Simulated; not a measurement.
**ZnO (P6_3mc): Sb_O, q = 0**

How does the lattice of ZnO (P6_3mc) respond to Sb_O at charge 0, and which states lie at the filling edge? The model is a cell of 72 host atoms with 1 O taken out and 1 Sb put in.

Method: plane-wave PAW DFT, r2SCAN; relaxation and single points of a defect supercell.

## 1. Starting point

The cell holds 72 atoms: 36 Zn, 35 O and 1 Sb. Its edges and angles: a = 9.705 Å, b = 9.705 Å, c = 10.424 Å, α = 90.0°, β = 90.0°, γ = 120.0°. It derives from ZnO (space group P6_3mc). Nearest the centre at fractional (0.556, 0.444, 0.440): Sb35 at 0.00 Å, Zn30 at 1.97 Å, Zn62 at 1.97 Å, Zn38 at 1.97 Å, Zn33 at 1.98 Å, O32 at 3.21 Å, O64 at 3.21 Å, O28 at 3.21 Å.

Coordinates:

```xyz
72
Lattice="9.7047 0.0000 0.0000 -4.8523 8.4045 0.0000 0.0000 0.0000 10.4244" Properties=species:S:1:pos:R:3 pbc="T T T"
Zn    1.6174    0.9338    2.6083
Zn    0.0000    1.8677    0.0022
O     1.6174    0.9338    4.5862
O     0.0000    1.8677    1.9801
Zn    1.6174    0.9338    7.8205
Zn    0.0000    1.8677    5.2144
O     1.6174    0.9338    9.7984
O     0.0000    1.8677    7.1923
Zn    0.0000    3.7353    2.6083
Zn   -1.6174    4.6692    0.0022
O     0.0000    3.7353    4.5862
O    -1.6174    4.6692    1.9801
Zn    0.0000    3.7353    7.8205
Zn   -1.6174    4.6692    5.2144
O     0.0000    3.7353    9.7984
O    -1.6174    4.6692    7.1923
Zn   -1.6174    6.5368    2.6083
Zn   -3.2349    7.4707    0.0022
O    -1.6174    6.5368    4.5862
O    -3.2349    7.4707    1.9801
Zn   -1.6174    6.5368    7.8205
Zn   -3.2349    7.4707    5.2144
O    -1.6174    6.5368    9.7984
O    -3.2349    7.4707    7.1923
Zn    4.8523    0.9338    2.6083
Zn    3.2349    1.8677    0.0022
O     4.8523    0.9338    4.5862
O     3.2349    1.8677    1.9801
Zn    4.8523    0.9338    7.8205
Zn    3.2349    1.8677    5.2144
O     4.8523    0.9338    9.7984
O     3.2349    1.8677    7.1923
Zn    3.2349    3.7353    2.6083
Zn    1.6174    4.6692    0.0022
Sb    3.2349    3.7353    4.5862
O     1.6174    4.6692    1.9801
Zn    3.2349    3.7353    7.8205
Zn    1.6174    4.6692    5.2144
O     3.2349    3.7353    9.7984
O     1.6174    4.6692    7.1923
Zn    1.6174    6.5368    2.6083
Zn    0.0000    7.4707    0.0022
O     1.6174    6.5368    4.5862
O     0.0000    7.4707    1.9801
Zn    1.6174    6.5368    7.8205
Zn    0.0000    7.4707    5.2144
O     1.6174    6.5368    9.7984
O     0.0000    7.4707    7.1923
Zn    8.0872    0.9338    2.6083
Zn    6.4698    1.8677    0.0022
O     8.0872    0.9338    4.5862
O     6.4698    1.8677    1.9801
Zn    8.0872    0.9338    7.8205
Zn    6.4698    1.8677    5.2144
O     8.0872    0.9338    9.7984
O     6.4698    1.8677    7.1923
Zn    6.4698    3.7353    2.6083
Zn    4.8523    4.6692    0.0022
O     6.4698    3.7353    4.5862
O     4.8523    4.6692    1.9801
Zn    6.4698    3.7353    7.8205
Zn    4.8523    4.6692    5.2144
O     6.4698    3.7353    9.7984
O     4.8523    4.6692    7.1923
Zn    4.8523    6.5368    2.6083
Zn    3.2349    7.4707    0.0022
O     4.8523    6.5368    4.5862
O     3.2349    7.4707    1.9801
Zn    4.8523    6.5368    7.8205
Zn    3.2349    7.4707    5.2144
O     4.8523    6.5368    9.7984
O     3.2349    7.4707    7.1923
```

The host's dielectric constants go in as inputs: (5.30, 5.30, 5.34) for the electrons alone, (10.07, 10.07, 10.93) with the ions, from a response run on this crystal (DFPT, PBEsol) at that run's own cell.

The cell's shortest repeat is 9.7 Å.

Spin is on, and the cell's moment is fixed at 1 μB.

## 2. Geometry, r2SCAN

Random displacements of about 0.05 Å break the site symmetry at the start, so that the relaxation can reach a distorted minimum if there is one. Forces are taken at one point at (¼, ¼, ¼). The electron count is odd, so at least one spin is unpaired; this run locks the moment at 1 μB.

Input file q0_M1.relax/input.yaml:

```yaml
crystal:
  lattice:
    - [3.23489549, 0.0, 0.0]
    - [-1.61744775, 2.80150168, 0.0]
    - [0.0, 0.0, 5.2122085]
  atoms:
    - { symbol: Zn, position: [0.66666667, 0.33333333, 0.50041752] }
    - { symbol: Zn, position: [0.33333333, 0.66666667, 0.00041752] }
    - { symbol: O, position: [0.66666667, 0.33333333, 0.87989248] }
    - { symbol: O, position: [0.33333333, 0.66666667, 0.37989248] }
  supercell: [3, 3, 2]
  defects: [{ substitution: { at: 34, symbol: Sb } }]
basis:
  ecutwfc: 500
  xc_grid: 2
hamiltonian:
  xc: r2scan
  pseudopotentials: { kind: paw, paw: { folder: soft_1 } }
kpoints:
  mp_grid: { grid: [1, 1, 1], shift: [0.25, 0.25, 0.25] }
magnetization:
  spin_polarized: true
  initial_magnetization: 1
  spin_locking: { lock_magnetization: hard }
scf:
  occupations: { method: fixed }
  max_iter: 100
output:
  forces: true
  charged_corrections: { epsilon: [5.3, 5.3, 5.34], static_epsilon: [10.07, 10.07, 10.93] }
relax:
  f_tol: 0.02
  max_steps: 80
  random_displacement: { amplitude: 0.05, seed: 3268 }
checkpoint:
  write: "../q0_M1.relax.run"
  compress: false
  write_wavefunctions: true
  write_every: 100000
```

Command:

```console
> dft run input.yaml --threads 4 --pin off --max-ram 15073MiB --backend cpu --events-out ev --progress --plain --runs-dir out
```

Numbers of over 12 decimals in the logs are rounded to 6 here.

Output:

```text
[... repeated set-up lines and file paths are left out, and long positions are rounded to six places ...]
Warning: This run holds its total moment fixed (magnetization.spin_locking.lock_magnetization: hard) and mixes its density by anderson or broyden (scf.mixing.algorithm, typed or taken by auto). [...]
Engine: dft, aarch64-unknown-linux-gnu
Pseudopotentials: kind: paw
Pseudopotential: Zn, paw, valence charge 12, recommended cutoff 500 eV (meta_gga), soft_1/Zn.paw
Pseudopotential: O, paw, valence charge 6, recommended cutoff 500 eV (meta_gga), soft_1/O.paw
Pseudopotential: Sb, paw, valence charge 15, recommended cutoff 500 eV (meta_gga), soft_1/Sb.paw
Functional definition: r2SCAN
  parameter k0 = 0.174
  parameter k1 = 0.065
  parameter a1 = 4.9479
  exchange = r2scan_x(k0 = k0, k1 = k1, a1 = a1)
  correlation = r2scan_c
Crystal: 72 atoms, lattice volume = 850.248 Å³
Basis set: ecut = 500 eV, 21561 PW (Γ), exchange–correlation on 144×144×160 points (8 copies of the dense FFT grid, shifted against one another)
Bands: 401, of which v1, the nominal top of the filled ones, is band 329 counted from 1 (328 counted from 0)
Symmetry: 1 space group operations
k-points: 1
Non-local potential: Zn, projectors of the file, l = 0: 2, l = 1: 2, l = 2: 3, l = 3: 1
Non-local potential: O, projectors of the file, l = 0: 2, l = 1: 2, l = 2: 1
Non-local potential: Sb, projectors of the file, l = 0: 2, l = 1: 2, l = 2: 2, l = 3: 1
PAW form: soft (Blöchl's): semilocal exchange-correlation on the pseudo side does not see the compensation charge
PAW frozen core: Zn, regenerated for the run's functional (the file was generated under x = pbe(κ = 0.804, μ = 0.219515), c = pbe(β = 0.066725))
PAW frozen core: O, regenerated for the run's functional (the file was generated under x = pbe(κ = 0.804, μ = 0.219515), c = pbe(β = 0.066725))
PAW frozen core: Sb, regenerated for the run's functional (the file was generated under x = pbe(κ = 0.804, μ = 0.219515), c = pbe(β = 0.066725))
PAW one-centre angular grid: Zn, 590 points (default); XC on 160 Gauss nodes
PAW one-centre angular grid: O, 302 points (default); XC on 160 Gauss nodes
PAW one-centre angular grid: Sb, 590 points (default); XC on 160 Gauss nodes
Initial density: superposition of atomic densities (chi_scale 0.1, normalization cell, long waves kept (reshape's long-wave potential 0.59 eV rms))
Starting moments: Σ|m| = 1 μB on 72 of 72 sites
Initial wavefunctions: pseudopotential atomic-orbital guess
Functional: x = r2scan, c = r2scan; τ floored in thin density (d = 2e-4 eV/Å³)
SCF iter   1: F=—  HF=-146155.659508 eV  |F-HF|=—  |Δ(HF+E_count)|=         —  Δρ=6.16e-2 (↑5.99e-2 ↓6.16e-2)  dr2=8.91e1  dr2_τ=3.88e-1  dr2_m=6.50e-2  M=1.000 μB ∫|m|=1.069 μB  β_m=1.20  ethr=3.10e-3  ⟨swp⟩=6.0  Hψ=3368  notcnv=0  defer=136
preconditioner: auto → Resta (q_TF=auto, 2.614 Å⁻¹)  ε∞=5.8  [insulator: Δε(μ)=0.136 eV  Ē_g=14.761 eV  n_scr=242 (ndim 8)  ℏωp=32.4 eV  f_vac=0.000  ε∞_Penn≈5.8]
spin=Collinear: Resta preconditioning applied to the charge; magnetization (m = ρ↑ − ρ↓) channel mixes plain (no charge-response kernel on spin).
SCF iter   2: F=—  HF=-146138.784527 eV  |F-HF|=—  |Δ(HF+E_count)|=    1.69e1  Δρ=3.26e-2 (↑3.26e-2 ↓3.19e-2)  dr2=3.48e1  dr2_τ=8.97e-2  dr2_m=9.80e-3  M=1.000 μB ∫|m|=1.188 μB  β_m=1.20  ethr=3.10e-3  ⟨swp⟩=3.0  Hψ=1469  notcnv=0  defer=139  κ⁻¹=1.0e0(r=1)
SCF iter   3: F=—  HF=-146134.042311 eV  |F-HF|=—  |Δ(HF+E_count)|=    4.74e0  Δρ=1.08e-2 (↑9.23e-3 ↓1.08e-2)  dr2=4.64e0  dr2_τ=1.93e-2  dr2_m=7.74e-2  M=1.000 μB ∫|m|=1.315 μB  β_m=1.20  ethr=3.10e-3  ⟨swp⟩=3.0  Hψ=1467  notcnv=0  defer=141  κ⁻¹=4.6e-2(r=2)
SCF iter   4: F=—  HF=-146133.229131 eV  |F-HF|=—  |Δ(HF+E_count)|=   8.13e-1  Δρ=5.72e-3 (↑5.72e-3 ↓5.44e-3)  dr2=1.16e0  dr2_τ=1.09e-2  dr2_m=3.44e-2  M=1.000 μB ∫|m|=1.246 μB  β_m=1.20  ethr=7.06e-4  ⟨swp⟩=3.0  Hψ=1463  notcnv=0  defer=140  κ⁻¹=2.7e-2(r=3)
SCF iter   5: F=—  HF=-146133.414263 eV  |F-HF|=—  |Δ(HF+E_count)|=   1.85e-1  Δρ=3.76e-3 (↑3.75e-3 ↓3.76e-3)  dr2=2.87e-1  dr2_τ=2.76e-3  dr2_m=3.44e-3  M=1.000 μB ∫|m|=1.191 μB  β_m=1.20  ethr=1.76e-4  ⟨swp⟩=3.0  Hψ=1251  notcnv=0  defer=141  κ⁻¹=4.6e-3(r=4)
SCF iter   6: F=—  HF=-146133.559510 eV  |F-HF|=—  |Δ(HF+E_count)|=   1.45e-1  Δρ=2.64e-3 (↑2.52e-3 ↓2.64e-3)  dr2=1.24e-1  dr2_τ=1.04e-3  dr2_m=1.18e-3  M=1.000 μB ∫|m|=1.161 μB  β_m=1.20  ethr=4.37e-5  ⟨swp⟩=2.5  Hψ=1500  notcnv=0  defer=141  κ⁻¹=1.1e-3(r=5)
SCF iter   7: F=—  HF=-146133.608820 eV  |F-HF|=—  |Δ(HF+E_count)|=   4.93e-2  Δρ=1.10e-3 (↑9.76e-4 ↓1.10e-3)  dr2=2.67e-2  dr2_τ=1.76e-4  dr2_m=3.69e-4  M=1.000 μB ∫|m|=1.139 μB  β_m=1.20  ethr=1.89e-5  ⟨swp⟩=3.0  Hψ=1908  notcnv=0  defer=141  κ⁻¹=2.1e-4(r=6)
SCF iter   8: F=—  HF=-146133.600937 eV  |F-HF|=—  |Δ(HF+E_count)|=   7.88e-3  Δρ=6.84e-4 (↑5.36e-4 ↓6.84e-4)  dr2=1.44e-2  dr2_τ=5.71e-5  dr2_m=1.41e-4  M=1.000 μB ∫|m|=1.141 μB  β_m=1.20  ethr=4.06e-6  ⟨swp⟩=3.0  Hψ=1326  notcnv=0  defer=141  κ⁻¹=4.4e-5(r=7)
SCF iter   9: F=—  HF=-146133.601218 eV  |F-HF|=—  |Δ(HF+E_count)|=   2.80e-4  Δρ=3.81e-4 (↑3.63e-4 ↓3.81e-4)  dr2=6.05e-3  dr2_τ=2.10e-5  dr2_m=7.19e-5  M=1.000 μB ∫|m|=1.142 μB  β_m=1.20  ethr=2.19e-6  ⟨swp⟩=3.0  Hψ=1620  notcnv=0  defer=141  κ⁻¹=2.0e-5(r=8)
SCF iter  10: F=—  HF=-146133.603011 eV  |F-HF|=—  |Δ(HF+E_count)|=   1.79e-3  Δρ=3.55e-4 (↑1.51e-4 ↓3.55e-4)  dr2=1.26e-3  dr2_τ=1.91e-5  dr2_m=2.48e-4  M=1.000 μB ∫|m|=1.140 μB  β_m=1.20  ethr=9.20e-7  ⟨swp⟩=3.0  Hψ=1687  notcnv=0  defer=141  κ⁻¹=8.0e-6(r=8)
SCF iter  11: F=—  HF=-146133.603369 eV  |F-HF|=—  |Δ(HF+E_count)|=   3.58e-4  Δρ=2.78e-4 (↑1.35e-4 ↓2.78e-4)  dr2=9.76e-4  dr2_τ=1.02e-5  dr2_m=1.09e-4  M=1.000 μB ∫|m|=1.140 μB  β_m=1.20  ethr=1.92e-7  ⟨swp⟩=3.0  Hψ=1969  notcnv=0  defer=141  κ⁻¹=4.5e-5(r=8)
SCF iter  12: F=—  HF=-146133.603339 eV  |F-HF|=—  |Δ(HF+E_count)|=   2.97e-5  Δρ=2.13e-4 (↑1.33e-4 ↓2.13e-4)  dr2=6.06e-4  dr2_τ=5.34e-6  dr2_m=4.32e-5  M=1.000 μB ∫|m|=1.140 μB  β_m=1.20  ethr=1.48e-7  ⟨swp⟩=3.0  Hψ=1614  notcnv=0  defer=141  κ⁻¹=3.4e-5(r=8)
SCF iter  13: F=—  HF=-146133.603723 eV  |F-HF|=—  |Δ(HF+E_count)|=   3.84e-4  Δρ=1.24e-4 (↑1.13e-4 ↓1.24e-4)  dr2=2.45e-4  dr2_τ=1.80e-6  dr2_m=5.32e-6  M=1.000 μB ∫|m|=1.139 μB  β_m=1.20  ethr=9.23e-8  ⟨swp⟩=3.0  Hψ=1901  notcnv=0  defer=141  κ⁻¹=8.5e-5(r=8)
SCF iter  14: F=—  HF=-146133.604099 eV  |F-HF|=—  |Δ(HF+E_count)|=   3.75e-4  Δρ=7.13e-5 (↑5.67e-5 ↓7.13e-5)  dr2=8.58e-5  dr2_τ=5.30e-7  dr2_m=3.85e-6  M=1.000 μB ∫|m|=1.141 μB  β_m=1.20  ethr=3.73e-8  ⟨swp⟩=3.5  Hψ=1902  notcnv=0  defer=141  κ⁻¹=7.3e-5(r=8)
[...]
SCF iter   1: F=—  HF=-146144.109607 eV  |F-HF|=—  |Δ(HF+E_count)|=         —  Δρ=3.25e-4 (↑3.08e-4 ↓3.25e-4)  dr2=1.82e-3  dr2_τ=2.19e-3  dr2_m=2.60e-5  M=1.000 μB ∫|m|=1.158 μB  β_m=1.20  ethr=3.09e-6  ⟨swp⟩=6.0  Hψ=2121  notcnv=0  defer=141
SCF iter   2: F=—  HF=-146144.112094 eV  |F-HF|=—  |Δ(HF+E_count)|=   2.49e-3  Δρ=2.12e-4 (↑2.12e-4 ↓2.10e-4)  dr2=7.12e-4  dr2_τ=3.96e-6  dr2_m=2.00e-6  M=1.000 μB ∫|m|=1.158 μB  β_m=1.20  ethr=2.77e-7  ⟨swp⟩=2.5  Hψ=1826  notcnv=0  defer=141  κ⁻¹=1.0e0(r=1)
SCF iter   3: F=—  HF=-146144.112077 eV  |F-HF|=—  |Δ(HF+E_count)|=   1.76e-5  Δρ=1.26e-4 (↑1.26e-4 ↓1.25e-4)  dr2=2.40e-4  dr2_τ=1.47e-6  dr2_m=3.80e-7  M=1.000 μB ∫|m|=1.158 μB  β_m=1.20  ethr=1.08e-7  ⟨swp⟩=2.0  Hψ=1328  notcnv=0  defer=140  κ⁻¹=5.0e-2(r=2)
SCF iter   4: F=—  HF=-146144.112066 eV  |F-HF|=—  |Δ(HF+E_count)|=   1.09e-5  Δρ=3.26e-5 (↑3.13e-5 ↓3.26e-5)  dr2=2.02e-5  dr2_τ=1.23e-7  dr2_m=2.39e-7  M=1.000 μB ∫|m|=1.158 μB  β_m=1.20  ethr=3.66e-8  ⟨swp⟩=2.0  Hψ=1328  notcnv=0  defer=132  κ⁻¹=2.7e-3(r=3)
SCF iter   5: F=—  HF=-146144.112769 eV  |F-HF|=—  |Δ(HF+E_count)|=   7.04e-4  Δρ=1.88e-5 (↑1.88e-5 ↓1.80e-5)  dr2=8.84e-6  dr2_τ=3.55e-8  dr2_m=5.47e-8  M=1.000 μB ∫|m|=1.158 μB  β_m=1.20  ethr=3.07e-9  ⟨swp⟩=2.0  Hψ=1327  notcnv=0  defer=132  κ⁻¹=8.7e-4(r=4)
SCF iter   6: F=—  HF=-146144.112771 eV  |F-HF|=—  |Δ(HF+E_count)|=   2.06e-6  Δρ=7.40e-6 (↑6.75e-6 ↓7.40e-6)  dr2=1.69e-6  dr2_τ=7.48e-9  dr2_m=4.51e-8  M=1.000 μB ∫|m|=1.158 μB  β_m=1.20  ethr=1.35e-9  ⟨swp⟩=2.0  Hψ=1327  notcnv=0  defer=132  κ⁻¹=2.8e-4(r=5)
SCF iter   7: F=—  HF=-146144.112772 eV  |F-HF|=—  |Δ(HF+E_count)|=   1.66e-8  Δρ=3.33e-6 (↑3.25e-6 ↓3.33e-6)  dr2=4.64e-7  dr2_τ=1.07e-9  dr2_m=2.18e-9  M=1.000 μB ∫|m|=1.158 μB  β_m=1.20  ethr=2.57e-10  ⟨swp⟩=2.5  Hψ=1328  notcnv=0  defer=132  κ⁻¹=5.2e-5(r=6)
SCF iter   8: F=—  HF=-146144.112772 eV  |F-HF|=—  |Δ(HF+E_count)|=   1.49e-7  Δρ=2.20e-6 (↑2.11e-6 ↓2.20e-6)  dr2=1.89e-7  dr2_τ=4.70e-10  dr2_m=6.00e-10  M=1.000 μB ∫|m|=1.158 μB  β_m=1.20  ethr=7.07e-11  ⟨swp⟩=2.5  Hψ=1328  notcnv=0  defer=132  κ⁻¹=1.4e-5(r=7)
SCF iter   9: F=-146144.112772 eV  HF=-146144.112772 eV  |F-HF|=1.02e-9  |Δ(HF+E_count)|=   5.86e-8  Δρ=8.52e-7 (↑8.08e-7 ↓8.52e-7)  dr2=2.22e-8  dr2_τ=1.16e-10  dr2_m=5.49e-10  M=1.000 μB ∫|m|=1.158 μB  ethr=1.52e-11  ⟨swp⟩=4.0  Hψ=2701  notcnv=0
SCF 11 converged in 9 iterations: F = -146144.112772 eV  dr2 = 2.22e-8
relax step  11: F+E_penalty+E_count = -146144.11277171 eV  Δ(F+E_penalty+E_count) = -3.605e-4 eV  max|allowed force component| = 4.844e-3 eV/Å  Δτ_max = 0.0118 Å  (9 SCF iters, accepted)
NSCF: frozen V_eff on 1 k-points
the band table was solved once a step of the walk had ended and its energy, with any forces and stress, was formed, with the checks that follow a solve (3093 applications of the Hamiltonian). They found nothing against the state; [...]
iter 1 solved again at ethr=3.37e-12 eV; its pass at ethr=3.10e-3 eV (dr2=2.22e-8 eV) is discarded
SCF iter   1: F=—  HF=-146144.112772 eV  |F-HF|=—  |Δ(HF+E_count)|=         —  Δρ=8.52e-7 (↑8.07e-7 ↓8.52e-7)  dr2=2.22e-8  dr2_τ=1.16e-10  dr2_m=5.49e-10  M=1.000 μB ∫|m|=1.158 μB  β_m=1.20  ethr=3.37e-12  ⟨swp⟩=3.0  Hψ=3002  notcnv=0
SCF iter   2: F=-146144.112772 eV  HF=-146144.112772 eV  |F-HF|=8.15e-10  |Δ(HF+E_count)|=   3.17e-9  Δρ=5.80e-7 (↑5.80e-7 ↓5.75e-7)  dr2=1.22e-8  dr2_τ=4.74e-11  dr2_m=8.79e-11  M=1.000 μB ∫|m|=1.158 μB  ethr=3.37e-12  ⟨swp⟩=3.0  Hψ=2044  notcnv=0
SCF 12 converged in 2 iterations: F = -146144.112772 eV  dr2 = 1.22e-8
NSCF: frozen V_eff on 1 k-points
the band table was solved once a step of the walk had ended and its energy, with any forces and stress, was formed, with the checks that follow a solve (2261 applications of the Hamiltonian). They found nothing against the state; [...]
SCF converged after 2 iterations
Stability not checked: this state was not tested for a lower state beside it, because the mixer in use, unlike msr1, does not test its closes by its own steps (another_mixer; see scf.mixing.algorithm and scf.lower_state_search)
Magnetization: 1.0000 μB (329.0000 up, 328.0000 down)
Absolute magnetization: 1.1633 μB (∫|ρ↑−ρ↓|, with the PAW one-centre terms)
Spin contamination: 0.0058 ħ² per cell (⟨S²⟩ above its minimum at these occupations)
Per-site moments (μB) at R_I (Å): [(0.000167773, 0.809323), (6.8548329366224e-5, 0.808428), (-0.000253722, 0.790951), [... 69 left out ...]
Free energy (F): -146144.112772 eV
Harris-Foulkes:  -146144.112772 eV  (|F-HF|=8.15e-10)
Internal energy: -146144.112772 eV  (E = F + TS)
E sigma→0 (E₀):  -146144.112772 eV
Fermi energy:    8.268964 (↑ 8.149453, ↓ 8.268964) eV
--- Per-component energies (eV) ---
  E_band       = 892.558609
  E_kinetic    = 11359.419640
  E_local      = -80615.118611  (includes V_loc(G=0)·N_el)
  E_nonlocal   = 32145.071090
  E_hartree    = 30479.215804
  E_xc         = -5074.349900
  E_vxc        = -5492.225063  (∫ρ·V_xc dr)
  E_paw        = -79405.087205  (= ΣΔE_a)
  E_vpaw       = -17785.506907  (= ΣTr[D̂ρ^β])
  E_aug_tail   = 0.011256  (compensation charges beyond the density's cutoff)
  E_vtau       = 322.475464  (kinetic-family band-sum trace: ∫τ·v_τ [+ j·A + Jᵃ·Aᵃ] dr)
  E_ewald      = -55026.088755
  E_core_change = -7.186090  (= ΣΔE_core)
  E_smearing   = -0.000000  (= −TS)
  E_closure    = -0.000000  (closes the sum)
  Σ components = -146144.112772   (vs F -146144.112772, Δ=0.00e0)
--- Forces (eV/Å), atoms counted from 1 ---
  atom   1  Zn    -0.00033043     0.00067624     0.00067071
  atom   2  Zn    -0.00076412    -0.00021106    -0.00057328
  [... 25 atoms left out ...]
  atom  28  O      0.00018408    -0.00002144     0.00061198
  [... 1 atom left out ...]
  atom  30  Zn    -0.00153550    -0.00045650    -0.00206000
  [... 1 atom left out ...]
  atom  32  O     -0.00053695    -0.00090854     0.00087610
  atom  33  Zn    -0.00043961    -0.00100975     0.00180154
  [... 1 atom left out ...]
  atom  35  Sb    -0.00301438     0.00041819    -0.00471119
  [... 2 atoms left out ...]
  atom  38  Zn    -0.00267411    -0.00078894    -0.00125931
  [... 1 atom left out ...]
  atom  40  O     -0.00107864     0.00071578     0.00106155
  [... 19 atoms left out ...]
  atom  60  O      0.00065382     0.00010403    -0.00006246
  [... 1 atom left out ...]
  atom  62  Zn     0.00020759     0.00150226    -0.00025211
  [... 1 atom left out ...]
  atom  64  O      0.00081978     0.00036401     0.00135522
  [... 8 atoms left out ...]
  max |Σ_I F_I| component: 9.45e-3 eV/Å
--- Band table (eV) ---
  k-point 0 ↑: bands = ["-20.0288", "-19.9585", "-19.9477", "-19.7645", [... 393 left out ...] "17.9059", "17.9771", "18.0913", "18.1313"]
  k-point 0 ↓: bands = ["-19.9149", "-19.8688", "-19.8560", "-19.7510", [... 393 left out ...] "17.9330", "18.0248", "18.1059", "18.1508"]
--- Relaxed structure (11 steps of the walk, 9 accepted, 0 SCFs on fresh bases) ---
  F+E_penalty+E_count = -146144.11277171 eV   max|allowed force component| = 4.844e-3 eV/Å
  atoms:
    - { symbol: Zn, position: [0.227673, 0.113127, 0.249781] }
    - { symbol: Zn, position: [0.108336, 0.220745, 0.005568] }
    [... 25 atoms left out ...]
    - { symbol: O, position: [0.437968, 0.209367, 0.168488] }
    [... 1 atom left out ...]
    - { symbol: Zn, position: [0.417079, 0.183290, 0.521160] }
    [... 1 atom left out ...]
    - { symbol: O, position: [0.439029, 0.210886, 0.707575] }
    - { symbol: Zn, position: [0.556296, 0.444180, 0.186635] }
    [... 1 atom left out ...]
    - { symbol: Sb, position: [0.551809, 0.447087, 0.422921] }
    [... 2 atoms left out ...]
    - { symbol: Zn, position: [0.417611, 0.581862, 0.526187] }
    [... 1 atom left out ...]
    - { symbol: O, position: [0.439599, 0.559847, 0.707789] }
    [... 19 atoms left out ...]
    - { symbol: O, position: [0.790881, 0.562142, 0.168142] }
    [... 1 atom left out ...]
    - { symbol: Zn, position: [0.816019, 0.582189, 0.520629] }
    [... 1 atom left out ...]
    - { symbol: O, position: [0.788276, 0.560315, 0.707116] }
    [... 8 atoms left out ...]
```

Run time: 17 min. Hardware: 4 threads of Arm Neoverse V1, shared host; peak memory 5.1 GiB.

Relaxation path:

| step | energy less that of the first step (eV) | largest force component (eV/Å) |
| --- | --- | --- |
| 1 | 0.0000 | 13.7303 |
| 2 | -6.2562 | 5.1183 |
| 3 | -9.5222 | 1.8976 |
| 4 | -10.3973 | 0.5921 |
| 5 | -10.4353 | 0.3259 |
| 6 | -10.4859 | 0.2007 |
| 7 | -10.4819 | 0.1615 |
| 8 | -10.5061 | 0.0359 |
| 9 | -10.5083 | 0.0378 |
| 10 | -10.5079 | 0.0530 |
| 11 | -10.5086 | 0.0048 |

Relaxation steps 7, 10 were tried and not accepted.

The atoms that moved most (Å, from the sites as typed, ahead of the random displacement, the mean shift of all atoms taken out):

| atom | dx | dy | dz | length |
| --- | --- | --- | --- | --- |
| Zn33 | 0.014 | -0.003 | -0.658 | 0.658 |
| Zn38 | -0.382 | 0.220 | 0.275 | 0.520 |
| Zn30 | -0.071 | -0.328 | 0.223 | 0.403 |
| Zn62 | 0.248 | 0.223 | 0.217 | 0.398 |
| O60 | 0.101 | 0.054 | -0.223 | 0.251 |
| O28 | 0.005 | -0.109 | -0.219 | 0.245 |
| O36 | -0.088 | 0.051 | -0.208 | 0.232 |
| Zn58 | 0.063 | 0.035 | -0.205 | 0.218 |

The largest force component ends at 0.0048 eV/Å, within the tolerance of 0.02 eV/Å. The energy fell by 10.51 eV, counted from the randomly displaced start.

Neighbours of Sb35 at the end:

| atom | distance (Å) |
| --- | --- |
| Zn30 | 2.442 |
| Zn62 | 2.443 |
| Zn33 | 2.464 |
| Zn38 | 2.504 |
| O11 | 3.255 |
| O43 | 3.257 |
| O36 | 3.266 |
| O27 | 3.297 |
| O59 | 3.300 |
| Zn37 | 3.319 |
| O28 | 3.321 |
| O60 | 3.331 |
| O3 | 3.350 |
| O67 | 3.353 |

(Continued in part 2 of 2.)

[Logs are printed without paths, hosts, clocks, repeated set-up lines and the standing remarks that a program may print on its own settings, such as how far it seeks lower states.]

[Hosts, paths, dates, database ids (printed as entryN), source tags and the programs' standing remarks are cut or masked in the printed files.]

[A defect's name tells the site on which it was built; relaxed atoms can leave that site.]

[For some hosts the program warned that the k-mesh of the response run may be too coarse for force constants and the static dielectric constant; such warnings are not shown here.]
